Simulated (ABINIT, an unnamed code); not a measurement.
# TlS (I4/mcm): changed settings of a GW run in ABINIT

A base run on TlS (I4/mcm), then changed inputs.

Calculated with ABINIT 10.8.3; LDA and many-body steps on it, plane waves.

The database entry behind the starting cell is an old determination (1949), so it need not match the best structure at ambient conditions.

## Step 1: The structure

The structure is tetragonal, space group I4/mcm (No. 140). The conventional cell has a = 7.786 Å, b = 7.786 Å, c = 6.800 Å, α = 90.00°, β = 90.00°, γ = 90.00°. Nearest to Tl lie 4 S at 2.60 Å. Tl has 8 S at 3.33 Å and 2 Tl at 3.40 Å nearest. Nearest to S lie 2 Tl at 2.60 Å. Farther neighbours and most contacts between anions are not listed.

Structure file:

```cif
data_structure
_symmetry_space_group_name_H-M 'P 1'
_symmetry_Int_Tables_number 1
_cell_length_a 6.4708
_cell_length_b 6.4708
_cell_length_c 6.4708
_cell_angle_alpha 106.027
_cell_angle_beta 106.027
_cell_angle_gamma 116.604
_cell_volume 206.11
loop_
_atom_site_label
_atom_site_type_symbol
_atom_site_fract_x
_atom_site_fract_y
_atom_site_fract_z
_atom_site_occupancy
Tl1 Tl 0.75000 0.25000 0.50000 1
Tl2 Tl 0.25000 0.75000 0.50000 1
Tl3 Tl 0.25000 0.25000 0.00000 1
Tl4 Tl 0.75000 0.75000 0.00000 1
S5 S 0.67900 0.17900 0.85800 1
S6 S 0.17900 0.32100 0.50000 1
S7 S 0.32100 0.82100 0.14200 1
S8 S 0.82100 0.67900 0.50000 1
```

The cell and positions come from the Crystallography Open Database and are kept as given unless a step says otherwise. Spin-orbit coupling is left out unless a step names it.

## Step 2: Screening, 2×2×2 mesh, 304 bands, screening to 141.5 eV

This step: ABINIT 10.8.3; RPA screening on LDA, plane waves, norm-conserving pseudopotentials.

The RPA dielectric matrix is built and inverted for each q.

File run.abi:

```
acell 3*1.0 Angstrom
rprim 
  -3.893000000000 3.893000000000 3.400000000000
  3.893000000000 -3.893000000000 3.400000000000
  3.893000000000 3.893000000000 -3.400000000000
ntypat 2
znucl 81 16
natom 8
typat 1 1 1 1 2 2 2 2
xred 
  0.750000000000 0.250000000000 0.500000000000
  0.250000000000 0.750000000000 0.500000000000
  0.250000000000 0.250000000000 -0.000000000000
  0.750000000000 0.750000000000 -0.000000000000
  0.679000000000 0.179000000000 0.858000000000
  0.179000000000 0.321000000000 0.500000000000
  0.321000000000 0.821000000000 0.142000000000
  0.821000000000 0.679000000000 0.500000000000
pp_dirpath "pseudos"
pseudos "Tl.upf, S.upf"
ecut 34
ngkpt 2 2 2
nshiftk 1
shiftk 0 0 0
kptopt 1
chksymbreak 0
istwfk *1
occopt 1
irdwfk 1
optdriver 3
nband 304
ecuteps 5.2
inclvkb 2
awtr 1
symchi 1
indata_prefix "in"
outdata_prefix "out"
tmpdata_prefix "tmp"
```

On the command line:

```sh
OMP_NUM_THREADS=1 mpirun -n 8 abinit run.abi > log
```

What it wrote:

```text
.Version 10.8.3 of ABINIT. v10.8.2 released Aug 2026.

 Symmetries : space group I4/m c m (#140); Bravais tI (body-center tetrag.)
[... echo of the input left out ...]
== DATASET  1 ==================================================================
-   mpi_nproc: 8, omp_nthreads: 1 (-1 if OMP is not activated)

--- !DatasetInfo
iteration_state: {dtset: 1, }
dimensions: {natom: 8, nkpt: 4, mband: 304, nsppol: 1, nspinor: 1, nspden: 1, mpw: 13232, }
cutoff_energies: {ecut:  34.0, pawecutdg:  -1.0, }
electrons: {nelect:   1.08000000E+02, charge:   0.00000000E+00, occopt:   1.00000000E+00, tsmear:   1.00000000E-02, }

 SCREENING: Calculation of the susceptibility and dielectric matrices

 Based on a program developped by R.W. Godby, V. Olevano, G. Onida, and L. Reining.
 Incorporated in ABINIT by V. Olevano, G.-M. Rignanese, and M. Torrent.
.Using double precision arithmetic ; gwpc =  8

[... cell and pseudopotentials left out ...]
--------------------------------------------------------------------------------

 ==== K-mesh for the wavefunctions ====
 Number of points in the irreducible wedge :     4
[... list of points left out ...]
 Together with 16 symmetry operations and time-reversal symmetry
 yields     8 points in the full Brillouin Zone.

 ==== Q-mesh for the screening function ====
 Number of points in the irreducible wedge :     4
[... list of points left out ...]
 Together with 16 symmetry operations and time-reversal symmetry
 yields     8 points in the full Brillouin Zone.

 setmesh: FFT mesh size selected  =    40x   40x   40
          total number of points  =        64000

 vcoul_init : cutoff-mode = AUXILIARY_FUNCTION
 q-points for optical limit:   1
     1)      0.000010    0.000020    0.000030

- screening: taking advantage of time-reversal symmetry
- Maximum band index for partially occupied states nbvw = 54
- Remaining bands to be divided among processors   nbcw = 250
- Number of bands treated by each node ~31

 Number of electrons calculated from density =  108.0000; Expected =  108.0000
 average of density, n =  0.077646
 r_s =    1.4541
 omega_plasma =   26.8791 [eV]

 calculating chi0 at frequencies [eV] :
  1    0.000000E+00    0.000000E+00
  2    0.000000E+00    2.687914E+01

--------------------------------------------------------------------------------
  q-point number  1        q = ( 0.000000, 0.000000, 0.000000) [r.l.u.]
--------------------------------------------------------------------------------
[... chi0 elements left out ...]
 For q-point:  0.000010 0.000020 0.000030
  dielectric constant =   9.5425
  dielectric constant without local fields =  11.4095

  Average fulfillment of the sum rule on Im[epsilon] for q-point    1 :     67.75  [%]
[... wings left out ...]
  q-point number  2        q = ( 0.500000, 0.000000, 0.000000) [r.l.u.]
--------------------------------------------------------------------------------
[... chi0 elements left out ...]
  Average fulfillment of the sum rule on Im[epsilon] for q-point    2 :     72.30  [%]

 [... 2 further q-points ...]
```

The job ended after 2.9 min (8 MPI ranks of Arm Neoverse V2, shared host; peak memory 4.9 GiB).

Numbers from this step:

```yaml
eps_infinity_with_local_fields_on_this_mesh_along_the_program_s_q_direction: 9.543
the_same_without_local_fields: 11.41
plasma_frequency: 26.88 eV
plane_waves_in_the_screening_matrix: 791
```

Local fields lower ε∞ by 16 %. On a Γ-centred mesh this coarse the value itself is usually too large, while a short band sum pulls it down.

## Step 3: Base

The self-energy is evaluated for the states that the input lists, and the levels follow from it, in one-shot runs by the linearised quasiparticle equation.

This step: G0W0 on LDA, plane waves, norm-conserving pseudopotentials.

Edit run.abi of step 2 so:

```diff
@@ -29,8 +29,17 @@
 irdwfk 1
-optdriver 3
+optdriver 4
 nband 304
+gwcalctyp 0
+ecutsigx 34
+symsigma 1
+nkptgw 2
+kptgw 
+  0.5000000000 0.5000000000 0.5000000000
+  0.0000000000 0.0000000000 0.0000000000
+bdgw 
+  53 56
+  51 56
 ecuteps 5.2
-inclvkb 2
-awtr 1
-symchi 1
+irdscr 1
+ppmodel 1
 indata_prefix "in"
```

What it wrote:

```text
.Version 10.8.3 of ABINIT. v10.8.2 released Aug 2026.

 Symmetries : space group I4/m c m (#140); Bravais tI (body-center tetrag.)
[... echo of the input left out ...]
== DATASET  1 ==================================================================
-   mpi_nproc: 8, omp_nthreads: 1 (-1 if OMP is not activated)

--- !DatasetInfo
iteration_state: {dtset: 1, }
dimensions: {natom: 8, nkpt: 4, mband: 304, nsppol: 1, nspinor: 1, nspden: 1, mpw: 13232, }
cutoff_energies: {ecut:  34.0, pawecutdg:  -1.0, }
electrons: {nelect:   1.08000000E+02, charge:   0.00000000E+00, occopt:   1.00000000E+00, tsmear:   1.00000000E-02, }

 SIGMA: Calculation of the GW corrections

 Based on a program developped by R.W. Godby, V. Olevano, G. Onida, and L. Reining.
 Incorporated in ABINIT by V. Olevano, G.-M. Rignanese, and M. Torrent.
.Using double precision arithmetic ; gwpc =  8

[... cell and pseudopotentials left out ...]
--------------------------------------------------------------------------------

 ==== K-mesh for the wavefunctions ====
 Number of points in the irreducible wedge :     4
[... list of points left out ...]
 Together with 16 symmetry operations and time-reversal symmetry
 yields     8 points in the full Brillouin Zone.

 ==== Q-mesh for screening function ====
 Number of points in the irreducible wedge :     4
[... list of points left out ...]
 Together with 16 symmetry operations and time-reversal symmetry
 yields     8 points in the full Brillouin Zone.

 vcoul_init : cutoff-mode = AUXILIARY_FUNCTION
 q-points for optical limit:   1
     1)      0.000010    0.000020    0.000030
 setmesh: FFT mesh size selected  =    60x   60x   60
          total number of points  =       216000

 Number of electrons calculated from density =  108.0000; Expected =  108.0000
 average of density, n =  0.077646
 r_s =    1.4541
 omega_plasma =   26.8791 [eV]

 === KS Band Gaps ===
  >>>> For spin  1
   Minimum direct gap =   0.6594 [eV], located at k-point      :   0.5000  0.5000  0.5000
   Fundamental gap    =   0.6594 [eV], Top of valence bands at :   0.5000  0.5000  0.5000
                                       Bottom of conduction at :   0.5000  0.5000  0.5000
 SIGMA fundamental parameters:
 PLASMON POLE MODEL  1
 number of plane-waves for SigmaX                13129
 number of plane-waves for SigmaC and W            791
 number of plane-waves for wavefunctions         13129
 number of bands                                   304
 number of independent spin polarizations            1
 number of spinorial components                      1
 number of k-points in IBZ                           4
 number of q-points in IBZ                           4
 number of symmetry operations                      16
 number of k-points in BZ                            8
 number of q-points in BZ                            8
 number of frequencies for dSigma/dE                 9
 frequency step for dSigma/dE [eV]                0.25
 number of omega for Sigma on real axis              0
 max omega for Sigma on real axis  [eV]           0.00
 zcut for avoiding poles [eV]                     0.10

 EPSILON^-1 parameters (SCR file):
 dimension of the eps^-1 matrix on file            791
 dimension of the eps^-1 matrix used               791
 number of plane-waves for wavefunctions         13129
 number of bands                                   304
 number of q-points in IBZ                           4
 number of frequencies                               2
 number of real frequencies                          1
 number of imag frequencies                          1

 matrix elements of self-energy operator (all in [eV])

 Perturbative Calculation

--- !SelfEnergy_ee
iteration_state: {dtset: 1, }
kpoint     : [   0.500,    0.500,    0.500, ]
spin       : 1
KS_gap     :    0.659
QP_gap     :    1.517
Delta_QP_KS:    0.857
data: !SigmaeeData |
     Band     E0 <VxcDFT>   SigX SigC(E0)      Z dSigC/dE  Sig(E)    E-E0       E
       53   4.834 -12.781 -15.663   2.449   0.768  -0.302 -13.114  -0.333   4.502
       54   6.049 -13.799 -15.471   1.484   0.784  -0.275 -13.946  -0.147   5.902
       55   6.709 -10.481  -6.592  -3.023   0.820  -0.219  -9.771   0.710   7.419
       56   7.347 -13.776  -9.917  -2.983   0.791  -0.265 -13.083   0.693   8.039

--- !SelfEnergy_ee
iteration_state: {dtset: 1, }
kpoint     : [   0.000,    0.000,    0.000, ]
spin       : 1
KS_gap     :    1.964
QP_gap     :    2.817
Delta_QP_KS:    0.853
data: !SigmaeeData |
     Band     E0 <VxcDFT>   SigX SigC(E0)      Z dSigC/dE  Sig(E)    E-E0       E
       51   4.588 -12.788 -15.041   1.921   0.778  -0.285 -13.046  -0.259   4.329
       52   4.588 -12.788 -15.041   1.921   0.778  -0.285 -13.046  -0.259   4.329
       53   4.589 -13.313 -15.223   1.678   0.775  -0.290 -13.493  -0.180   4.410
       54   4.904 -13.008 -15.793   2.366   0.770  -0.299 -13.330  -0.322   4.582
       55   6.868 -12.897  -9.493  -2.732   0.790  -0.265 -12.365   0.531   7.400
       56   7.442 -13.576  -9.812  -2.974   0.783  -0.277 -12.958   0.619   8.061

== END DATASET(S) ==============================================================
================================================================================

 -outvars: echo values of variables after computation  --------
           etotal      0.0000000000E+00
            nband         304
             nkpt           4
          spgroup         140
 [... the other variables as echoed above ...]

 Calculation completed.
```

Wall time 41 s (8 MPI ranks); peak memory 3.8 GiB; 5.5 min of CPU time.

Numbers from this step:

* G0W0 gap on the points computed: 1.498 eV
* starting gap on the mesh: 0.6596 eV
* k of the valence top: 0.5, 0.5, 0.5
* k of the conduction bottom: 0, 0, 0
* Z at the valence top: 0.784
* Z at the conduction bottom: 0.79
* least direct G0W0 gap on the computed points: 1.517 eV

The gap on the mesh goes from 0.66 eV to 1.50 eV, a correction of +0.84 eV.

## Step 4: Scissors in G

Edit run.abi of step 3 so:

```diff
@@ -44,2 +44,3 @@
 ppmodel 1
+mbpt_sciss 1.0 eV
 indata_prefix "in"
```

What it wrote:

```text
.Version 10.8.3 of ABINIT. v10.8.2 released Aug 2026.

 Symmetries : space group I4/m c m (#140); Bravais tI (body-center tetrag.)
[... echo of the input left out ...]
== DATASET  1 ==================================================================
-   mpi_nproc: 8, omp_nthreads: 1 (-1 if OMP is not activated)

--- !DatasetInfo
iteration_state: {dtset: 1, }
dimensions: {natom: 8, nkpt: 4, mband: 304, nsppol: 1, nspinor: 1, nspden: 1, mpw: 13232, }
cutoff_energies: {ecut:  34.0, pawecutdg:  -1.0, }
electrons: {nelect:   1.08000000E+02, charge:   0.00000000E+00, occopt:   1.00000000E+00, tsmear:   1.00000000E-02, }

 SIGMA: Calculation of the GW corrections

 Based on a program developped by R.W. Godby, V. Olevano, G. Onida, and L. Reining.
 Incorporated in ABINIT by V. Olevano, G.-M. Rignanese, and M. Torrent.
.Using double precision arithmetic ; gwpc =  8

[... cell and pseudopotentials left out ...]
--------------------------------------------------------------------------------

 ==== K-mesh for the wavefunctions ====
 Number of points in the irreducible wedge :     4
[... list of points left out ...]
 Together with 16 symmetry operations and time-reversal symmetry
 yields     8 points in the full Brillouin Zone.

 ==== Q-mesh for screening function ====
 Number of points in the irreducible wedge :     4
[... list of points left out ...]
 Together with 16 symmetry operations and time-reversal symmetry
 yields     8 points in the full Brillouin Zone.

 vcoul_init : cutoff-mode = AUXILIARY_FUNCTION
 q-points for optical limit:   1
     1)      0.000010    0.000020    0.000030
 setmesh: FFT mesh size selected  =    60x   60x   60
          total number of points  =       216000

 Number of electrons calculated from density =  108.0000; Expected =  108.0000
[...]
max omega for Sigma on real axis  [eV]           0.00
 zcut for avoiding poles [eV]                     0.10
 scissor energy [eV]                              1.00

 EPSILON^-1 parameters (SCR file):
 dimension of the eps^-1 matrix on file            791
 dimension of the eps^-1 matrix used               791
 number of plane-waves for wavefunctions         13129
 number of bands                                   304
 number of q-points in IBZ                           4
 number of frequencies                               2
 number of real frequencies                          1
 number of imag frequencies                          1

 matrix elements of self-energy operator (all in [eV])

 Perturbative Calculation

--- !SelfEnergy_ee
iteration_state: {dtset: 1, }
kpoint     : [   0.500,    0.500,    0.500, ]
spin       : 1
KS_gap     :    0.659
QP_gap     :    1.599
Delta_QP_KS:    0.940
data: !SigmaeeData |
     Band     E0 <VxcDFT>   SigX SigC(E0)      Z dSigC/dE  Sig(E)    E-E0       E
       53   4.834 -12.781 -15.663   2.515   0.770  -0.298 -13.063  -0.282   4.552
       54   6.049 -13.799 -15.471   1.562   0.787  -0.270 -13.886  -0.087   5.963
       55   6.709 -10.481  -6.592  -3.068   0.822  -0.216  -9.628   0.853   7.562
[...]
--- !SelfEnergy_ee
iteration_state: {dtset: 1, }
kpoint     : [   0.000,    0.000,    0.000, ]
spin       : 1
KS_gap     :    1.964
QP_gap     :    2.913
Delta_QP_KS:    0.949
data: !SigmaeeData |
     Band     E0 <VxcDFT>   SigX SigC(E0)      Z dSigC/dE  Sig(E)    E-E0       E
[...]
55   6.868 -12.897  -9.493  -2.809   0.794  -0.259 -12.218   0.678   7.547
       56   7.442 -13.576  -9.812  -3.050   0.787  -0.271 -12.801   0.775   8.217

== END DATASET(S) ==============================================================
================================================================================

 -outvars: echo values of variables after computation  --------
           etotal      0.0000000000E+00
            nband         304
             nkpt           4
          spgroup         140
 [... the other variables as echoed above ...]

 Calculation completed.
```

The job ended after 42 s (8 MPI ranks; peak memory 3.8 GiB).

This step gave:

```
G0W0 gap on the points computed              : 1.584 eV
starting gap on the mesh                     : 0.6596 eV
k of the valence top                         : 0.5, 0.5, 0.5
k of the conduction bottom                   : 0, 0, 0
Z at the valence top                         : 0.787
Z at the conduction bottom                   : 0.794
least direct G0W0 gap on the computed points : 1.599 eV
```

(Part 1 of 2 ends here.)

[Paths, hosts, dates, memory and timing lines, banners, echoed tables and standing remarks are left out of the program output.]

[Logs are printed without paths, hosts, clocks, repeated set-up lines and the standing remarks that a program may print on its own settings, such as how far it seeks lower states.]

[Runs of the session that timed out or met a known fault of the program may be left out.]

[Hosts, paths, dates, database ids (printed as entryN), source tags and the programs' standing remarks are cut or masked in the printed files.]

[G0W0 gaps are taken among the corrected bands and points alone; a level outside them can change the order at an edge.]

[Where the unnamed code stands beside ABINIT at settings called matched, ABINIT's density can come from a denser mesh and the files from another edition; pairs whose starting gaps differed by over 0.03 eV were left out, so agreement reads better than it is.]
